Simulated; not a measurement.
# From PBE to G0W0: Cu2SO4 (layers cut from the bulk crystal)

How far does one-shot GW move the PBE gap of Cu2SO4 (layers cut from the bulk crystal)?

Main program and level: unnamed code; PBE, then G0W0 on it, plane waves, PAW.

Report form: the programs' logs are mostly left out.

In doubt: one-shot GW on d or f shells is unsure (step 3), so the values of those runs are not to be relied on.

**1. Starting point**

The cell holds 7 atoms: 4 O, 2 Cu and 1 S. Its edges and angles: a = 5.799 Å, b = 4.504 Å, c = 26.800 Å, α = 90.0°, β = 90.0°, γ = 112.8°. It derives from Cu2SO4. Vacuum lies along c.

The structure was relaxed with PBE-D3(BJ). The runs that relaxed it are not among those shown. The default PAW set here is soft_2. Its files were made with PBE. The Coulomb interaction is cut off across the vacuum.

**2. Bands along the symmetry lines**

Levels along a band path and on the mesh show where this functional puts the band edges.

This step: DFT, PBE, plane waves, PAW.

File input.yaml:

```yaml
crystal:
  lattice:
    - [5.799407734, 0.0114263167, 0.0]
    - [-1.7570961877, 4.1469332413, 0.0]
    - [0.0, 0.0, 26.8]
  atoms:
    - { symbol: O, position: [0.7236074709, 0.551295545, 0.4664803265] }
    - { symbol: O, position: [0.0400105291, 0.330513455, 0.4664803265] }
    - { symbol: Cu, position: [0.381809, 0.4409045, 0.4728832445] }
    - { symbol: S, position: [0.881809, 0.4409045, 0.4999999081] }
    - { symbol: Cu, position: [0.381809, 0.9409045, 0.5271190773] }
    - { symbol: O, position: [0.0400086704, 0.7095060197, 0.5335196735] }
    - { symbol: O, position: [0.7236093296, 0.1723029803, 0.5335196735] }
  periodic: [true, true, false]
kpoints:
  mp_grid: { grid: [4, 6, 1] }
  band_path:
    path: [[0, 0, 0], [0.5, 0, 0], [0.5, 0.5, 0], [0, 0.5, 0], [0, 0, 0]]
    npoints: 10
hamiltonian:
  xc: pbe
scf:
  occupations: { method: fermi_dirac, width: 0.02 }
  n_extra_bands: 6
output:
  eigenvalues: true
  write_density: true
  write_potential: true
  elf: true
  volumetric_format: npy
```

Started as:

```sh
$ dft run input.yaml --threads 4 --pin off --max-ram 17510MiB --backend cpu --events-out ev --progress --plain --runs-dir out
```

The job ended after 25 s (4 threads of Arm Neoverse V1, shared host; peak memory 1.3 GiB).

This step gave:

```
filled bands                    : 34
gap                             : 2.098 eV
valence top at                  : X
conduction bottom at            : Γ
least direct gap                : 2.380 eV
cell height                     : 26.80 Å
thickness between outer atoms   : 1.797 Å
ionisation potential (top face) : 5.418 eV
electron affinity (top face)    : 3.319 eV
```

Over mesh and path the gap is 2.098 eV, from k = (0.500, 0.000, 0.000) to k = Γ. The least direct gap found is 2.380 eV, at k = Γ. The program's warnings for this run: near symmetry operations not taken; xc potential rough in thin density.

The electronic bands at the labelled points (eV, zero at the top of the highest nominally filled band):

```
  point  band 31  band 32  band 33  band 34  band 35  band 36  band 37  band 38
      Γ    -1.10    -1.02    -1.01    -0.28     2.10     3.78     4.88     5.27
halfway    -1.08    -1.03    -0.88    -0.15     2.55     3.82     5.05     5.36
      X    -1.00    -0.96    -0.89     0.00     3.27     3.89     4.84     5.59
halfway    -0.99    -0.97    -0.80    -0.21     2.93     3.80     4.58     5.46
      S    -1.00    -0.82    -0.64    -0.60     2.78     3.33     4.82     5.06
halfway    -1.00    -0.79    -0.71    -0.58     2.90     3.19     4.56     5.33
      Y    -1.00    -0.82    -0.64    -0.60     2.78     3.33     4.82     5.06
halfway    -1.07    -1.00    -0.82    -0.29     2.52     3.87     4.33     5.11
      Γ    -1.10    -1.02    -1.01    -0.28     2.10     3.78     4.88     5.27
```

Electrostatic potential energy in the ca plane at fractional y = 0.441, with atoms of Cu and S within 0.2 Å of it. With pseudopotentials it is smooth inside the atoms' cores, unlike the true potential.

Ten even steps from '0' (-40 eV) to '9' (0 eV), each cell a mean:
```
99999999999999999999720004899999999999999999
99999999999999999999710002799999999999999999
99999999999999999999720004899999999999999999
99999999999999999997212247899999999999999999
99999999999999999996006788999999999999999999
99999999999999999998448899999999999999999999
99999999999999999998667899999999999999999999
99999999999999999985102689999999999999999999
99999999999999999972000489999999999999999999
99999999999999999972000489999999999999999999
99999999999999999985102689999999999999999999
99999999999999999998667899999999999999999999
99999999999999999998448899999999999999999999
99999999999999999996006788999999999999999999
99999999999999999997213247899999999999999999
```
Columns run along c (16.0 Å, from fractional 0.19 to 0.78 of the cell; values clipped at the 3rd and 97th percentile), rows up along a (5.8 Å). Atoms in or near the plane, at fractional coordinates: Cu at (0.47, 0.38), S at (0.50, 0.88).

Valence density in the ca plane at fractional y = 0.441, with atoms of Cu and S within 0.2 Å of it. It is the smooth field of the valence electrons, not physical close to the nuclei.

Values in e/Å³, 8 rows by 16 columns, each cell a mean:
```
 0  0  0  0  0  0  0  1  1  1  0  0  0  0  0  0
 0  0  0  0  0  0  0  1  1  0  0  0  0  0  0  0
 0  0  0  0  0  0  0  2  1  0  0  0  0  0  0  0
 0  0  0  0  0  0  0  1  0  0  0  0  0  0  0  0
 0  0  0  0  0  0  0 19  4  0  0  0  0  0  0  0
 0  0  0  0  0  0  0  8  2  0  0  0  0  0  0  0
 0  0  0  0  0  0  0  1  0  0  0  0  0  0  0  0
 0  0  0  0  0  0  0  2  1  0  0  0  0  0  0  0
```
Columns run along c (16.0 Å, from fractional 0.19 to 0.78 of the cell), rows up along a (5.8 Å). Atoms in or near the plane, at fractional coordinates: Cu at (0.47, 0.38), S at (0.50, 0.88).

**3. G0W0 on the 2×4×1 mesh**

G0W0 replaces the xc potential by a self-energy built once from the orbitals of the start. Levels are corrected in the window of bands that the input names, at points of the mesh.

This step: G0W0 on PBE, plane waves, PAW.

input.yaml, the sections that differ from step 2:

```yaml
kpoints:
  mp_grid: { grid: [2, 4, 1] }
scf:
  occupations: { method: fixed }
  convergence: { dr2_threshold: 1.0e-10 }
gw:
  n_empty_bands: 442
  ecut_chi: 45.0
  qp_bands: [v2, c2]
  qp_kpoints: band_edges
  screening: { model: contour_deformation }
# crystal, hamiltonian: as in step 2
# output: removed
```

It took 2.9 min on 4 threads; peak memory 6.5 GiB; 11 min of CPU time.

This step gave:

| Property | Result |
| --- | --- |
| bands summed | 476 |
| plane waves in the screening matrix | 447 |
| q-points in the mesh | 8 |
| G0W0 gap over the corrected points | 4.964 eV |
| k of the valence top | -0.5, 0, 0 |
| k of the conduction bottom | 0, 0, 0 |
| starting gap on the mesh | 2.099 eV |
| Z at the valence top | 0.7213 |
| Z at the conduction bottom | 0.7811 |
| least direct G0W0 gap over the corrected points | 5.316 eV |

Over all 6 irreducible mesh points the G0W0 gap is 4.964 eV, from k = (-0.500, 0.000, 0.000) to k = Γ. The PBE gap of this run on the mesh is 2.099 eV. The two states that bound the G0W0 gap lie that far apart at the start, so the correction of the gap is 4.964 − 2.099 = +2.865 eV. The start of this run differs from the step before in mesh (4×6×1 and 2×4×1). The program's warnings for this run: near symmetry operations not taken. The program marks 8 of the 24 corrected levels as in doubt (energies apart), neither edge state among them.

Labels follow the order of the start: v1 is the top filled band, c1 the lowest empty one; levels that stay degenerate share a row, the window can cut a multiplet, doubted levels are not marked in this list, bands outside the window were not corrected, and the list may be a part of the corrected levels. The levels before and after the correction (eV, zero at the valence-band top of each column):

```
           conduction bottom  valence top
Kohn-Sham               2.10         0.00
     G0W0               4.96         0.00
```

```
                   level  occupation  energy (eV)
Kohn-Sham           Γ v2           2       -1.007
Kohn-Sham           Γ v1           2       -0.282
Kohn-Sham           Γ c1           0        2.099
Kohn-Sham           Γ c2           0        3.779
Kohn-Sham  (-0.5 0 0) v2           2       -0.893
Kohn-Sham  (-0.5 0 0) v1           2        0.000
Kohn-Sham  (-0.5 0 0) c1           0        3.267
Kohn-Sham  (-0.5 0 0) c2           0        3.892
     G0W0           Γ v2           2       -1.352
     G0W0           Γ v1           2       -0.353
     G0W0           Γ c1           0        4.964
     G0W0           Γ c2           0        6.329
     G0W0  (-0.5 0 0) v2           2       -1.311
     G0W0  (-0.5 0 0) v1           2        0.000
     G0W0  (-0.5 0 0) c1           0        6.238
     G0W0  (-0.5 0 0) c2           0        6.484
```

The parts of the quasiparticle energy for the two states that bound the G0W0 gap, in eV on the run's own scale (QP = start + Σx + Σc − Vxc, with Σc at the quasiparticle energy):

```
             edge                       k  band   start       Σx      Σc      Vxc      Z      QP
      valence top  (-0.500, 0.000, 0.000)    34  −5.421  −38.699   4.881  −32.419  0.721  −6.819
conduction bottom                       Γ    35  −3.321  −18.544  −2.420  −22.430  0.781  −1.856
```

**4. Spin-orbit coupling**

This run has two-component orbitals with spin-orbit coupling.

This step: DFT, PBE with spin-orbit coupling, plane waves, PAW.

input.yaml, the sections that differ from step 3:

```yaml
kpoints:
  mp_grid: { grid: [4, 6, 1] }
  band_path:
    path: [[0.0, 0.0, 0.0], [0.5, 0.0, 0.0], [0.5, 0.5, 0.0], [0.0, 0.5, 0.0]]
    npoints: 1
scf:
  occupations: { method: fixed }
  n_extra_bands: 12
magnetization:
  noncollinear: true
  spin_orbit: true
output:
  eigenvalues: true
  write_density: true
  write_potential: true
  elf: true
  volumetric_format: npy
# crystal, hamiltonian: as in step 3
# gw: removed
```

It took 2.2 min on 4 threads; peak memory 3.9 GiB.

Numbers from this step:

```
gap                             : 2.092 eV
valence top at                  : X
conduction bottom at            : Γ
least direct gap                : 2.370 eV
cell height                     : 26.80 Å
thickness between outer atoms   : 1.797 Å
ionisation potential (top face) : 5.411 eV
electron affinity (top face)    : 3.319 eV
```

Over mesh and listed points the gap is 2.092 eV, from k = (0.500, 0.000, 0.000) to k = Γ. The least direct gap found is 2.370 eV, at k = Γ. PBE+SOC against PBE: 2.092 − 2.098 = −0.006 eV, with the same mesh, set of files (read in its fully relativistic form for the spin-orbit run) and cutoff, and both edges at the same k points. The spin-orbit run sees mesh and listed points alone, so its gap is an upper bound: the coupling can move an edge off these points, the more so as this crystal has no centre of inversion, and the change over the zone, its sign included where it is small, is not known. The program's warnings for this run: near symmetry operations not taken; xc potential rough in thin density.

**5. Side by side**

Each gap is the least one over the points named; times are wall times on shared hosts, not benchmarks. A G0W0 time includes the run's own self-consistent start. Runs with listed points see these and the mesh alone, so an edge that moves elsewhere is missed. Rows marked * are further runs, not shown as steps, whose inputs differ from the G0W0 step on the same start in the columns given; solver thresholds can differ too. Rows marked ? have an edge level that the program doubts. Symmetry makes (0.500, 0.000, 0.000) and (-0.500, 0.000, 0.000) one point.

```
     level   mesh       files, cutoff  bands summed, screening                         points  gap (eV)             valence top  conduction bottom  least direct gap (eV)     time
       PBE  4×6×1  soft_2 PAW, 420 eV                        -                  mesh and path     2.098   (0.500, 0.000, 0.000)                  Γ                  2.380     25 s
   PBE+SOC  4×6×1  soft_2 PAW, 420 eV                        -         mesh and listed points     2.092   (0.500, 0.000, 0.000)                  Γ                  2.370  2.2 min
G0W0@PBE*?  2×4×1  soft_2 PAW, 420 eV               217, 25 eV  all 6 irreducible mesh points     5.348  (-0.500, 0.000, 0.000)                  Γ                  5.713     52 s
  G0W0@PBE  2×4×1  soft_2 PAW, 420 eV               476, 45 eV  all 6 irreducible mesh points     4.964  (-0.500, 0.000, 0.000)                  Γ                  5.316  2.9 min
```

**6. Results**

```yaml
pbe_gap_over_mesh_and_path: 2.098 eV, from k = (0.500, 0.000, 0.000) to k = Γ
g0w0_pbe_gap_over_all_6_irreducible_mesh_points: 4.964 eV, from k = (-0.500, 0.000, 0.000) to k = Γ
pbe_soc_gap_over_mesh_and_listed_points: 2.092 eV
gw_settings: 2×4×1 mesh, 442 empty bands, screening to 45 eV
known_limits: finite bands, screening cutoff and k mesh; no spin-orbit coupling in G0W0; d shells not analysed; screening cutoff under 40 eV in some runs; crude mesh
```

What this shows: Over all 6 irreducible mesh points the G0W0 gap is 4.964 eV, from k = (-0.500, 0.000, 0.000) to k = Γ. The PBE gap of this run on the mesh is 2.099 eV. The two states that bound the G0W0 gap lie that far apart at the start, so the correction of the gap is 4.964 − 2.099 = +2.865 eV. The valence state moves by −6.819 − (−5.421) = −1.398 eV and the conduction state by −1.856 − (−3.321) = +1.465 eV, on the run's own scale; how far single levels stand from their limit in bands is not shown. Both edges that PBE shows over mesh and path lie at k points where levels were corrected. Levels at other points were not corrected, so a lower G0W0 gap elsewhere in the zone is not ruled out. From 217 bands and 25 eV to 476 bands and 45 eV the gap moves by 4.964 − 5.348 = −0.384 eV; bands and screening cutoff rise together, so their parts are not told apart. Two runs can't test a law of convergence, so the limit is not known. PBE+SOC against PBE: 2.092 − 2.098 = −0.006 eV, with the same mesh, set of files (read in its fully relativistic form for the spin-orbit run) and cutoff, and both edges at the same k points. The spin-orbit run sees mesh and listed points alone, so its gap is an upper bound: the coupling can move an edge off these points, the more so as this crystal has no centre of inversion, and the change over the zone, its sign included where it is small, is not known. What spin-orbit coupling does to the G0W0 levels was not computed, so no sum with the G0W0 gap is formed. For the G0W0 step: the program's warnings for this run: near symmetry operations not taken. The program marks 8 of the 24 corrected levels as in doubt (energies apart), neither edge state among them. For the further run with 217 bands on the 2×4×1 mesh, the program warns: near symmetry operations not taken. The G0W0 runs are scalar-relativistic. One-shot GW is known to converge slowly in bands for compounds with shallow d shells. The cell holds Cu; the filling of the d shell and its place against the gap were not analysed here. No pair of G0W0 runs that differ in the mesh alone is shown (2×4×1 is a supercell whose nearest images lie 12 Å apart), so the error from the mesh is not known here. G0W0 is shown with one set of atomic data (soft_2 PAW), so the error from the files is not known here. A screening cutoff under 40 eV is crude: G0W0@PBE with 217 bands at 25 eV. The 2×4×1 mesh is crude for this cell: the images of its supercell lie only 12 Å apart.

[Paths, hosts, dates, memory and timing lines, banners, echoed tables and standing remarks are left out of the program output.]

[Logs are printed without paths, hosts, clocks, repeated set-up lines and the standing remarks that a program may print on its own settings, such as how far it seeks lower states.]

[Runs of the session that timed out or met a known fault of the program may be left out.]

[Cells called generated may have been cut or substituted from an entry of the Crystallography Open Database or the Materials Project.]

[Hosts, paths, dates, database ids (printed as entryN), source tags and the programs' standing remarks are cut or masked in the printed files.]
